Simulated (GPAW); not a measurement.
Records of electronic-structure calculations.

```xyz
2
Lattice="0.000 2.131 2.131 2.131 0.000 2.131 2.131 2.131 0.000" Properties=species:S:1:pos:R:3 pbc="T T T" subject="Optical response of CoO" method="DFT, PBE, plane-wave PAW (GPAW data sets), scalar-relativistic, RPA, optical limit (and 2 further levels or steps)" program="GPAW 26.7.0" settings_of_one_run="response mesh 24×24×24, line width 0.1 eV, carrier damping 0.03 eV, local field cutoff 50 eV, cutoff 450 eV, RPA kernel, collinear spin, starting moments 2 0 μB" cost="3 runs, 3.8 min in all on 1 thread of Arm Neoverse V1, shared host (the runs of this entry)" notes="In this version of GPAW the matrix elements of the optical limit are incomplete, which can lower ε − 1 by up to a tenth where first-row anions or d states rule, and shift it by more in d metals. GPAW’s carrier term has the form −ωp²/(ω + i·rate)², which damps like twice the rate and fails at low energy, so the curves leave the lowest energies out. The carriers’ damping of 0.03 eV is typed, not computed; it shapes the response at the lowest energies. The magnetic state comes from one start and need not be the lowest." main_peak_of_the_optical_conductivity_above_1_ev_first_axis="16.3 eV" centre_of_weight_of_the_strongest_loss_peak_in_the_window_first_axis="22.2 eV"
Co    0.000    0.000    0.000
O     2.131    2.131    2.131
```

[Machine, clock and banner lines and Python warnings are left out of the logs.]

[Logs are printed without paths, hosts, clocks, repeated set-up lines and the standing remarks that a program may print on its own settings, such as how far it seeks lower states.]

[Hosts, paths, dates, database ids (printed as entryN), source tags and the programs' standing remarks are cut or masked in the printed files.]
